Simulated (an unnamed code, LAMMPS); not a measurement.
**What do other settings change for aqueous N(CH3)4+ and triflate, 1.2 mol of salt per kg of water at 280 K (163 atoms)?**

Density of this cell: 1.06 g/cm³. The cell holds 163 atoms: 5 C, 1 N, 104 H, 49 O, 1 S and 3 F. Cell: a = 11.819 Å, b = 11.819 Å, c = 11.819 Å, α = 90.0°, β = 90.0°, γ = 90.0°. 46 H2O, 1 N(CH3)4+, 1 triflate placed at random, at 1.06 g/cm³; overlaps pushed apart, then 10 ps at 420 K with MMFF94 bonds, angles, torsions, charges and radii (Halgren, J. Comput. Chem. 17, 490 (1996)) in harmonic and 12-6 forms; SPC/E water (Berendsen, Grigera and Straatsma, J. Phys. Chem. 91, 6269 (1987)). Snapshot after 20 ps at 280 K and fixed volume.

Geometry: as built.

Reference run: Kohn-Sham DFT, PBE+D4, PAW (set soft_2), plane waves (unnamed code), cutoff 420 eV, Γ point, fixed occupations.

```
r.m.s. force component                           : 0.605 eV/Å
pressure                                         : -1.54 GPa
gap (highest filled to lowest empty level) : 4.236 eV
SCF cycles                                       : 10
time                                             : 32 s on 4 threads of Arm Neoverse V1, shared host
```

Variants, in no order:
A. functional r2SCAN+D4 (500 eV)
B. cutoff 200 eV
C. charge +1 (smearing 0.025 eV, spin polarised)
D. support functions medium
E. dispersion D3(BJ)+ATM

Q: Order the variants from the smallest to the largest r.m.s. change of the forces.

E, D, C, A, B.

| variant | Δ force, r.m.s. (meV/Å) | share of r.m.s. force (%) |
| --- | --- | --- |
| E. dispersion D3(BJ)+ATM | 5.67 | 0.937 |
| D. support functions medium | 11.6 | 1.92 |
| C. charge +1 (smearing 0.025 eV, spin polarised) | 55.2 | 9.12 |
| A. functional r2SCAN+D4 (500 eV) | 262 | 43.3 |
| B. cutoff 200 eV | 555 | 91.8 |

[Logs are printed without paths, hosts, clocks, repeated set-up lines and the standing remarks that a program may print on its own settings, such as how far it seeks lower states.]

[Hosts, paths, dates, database ids (printed as entryN), source tags and the programs' standing remarks are cut or masked in the printed files.]

[The MMFF94 radii named for the starting cell were scaled by 0.96; in molecules described by MMFF94, hydrogen bound to N, O or S took a small fixed 12-6 site in their place.]
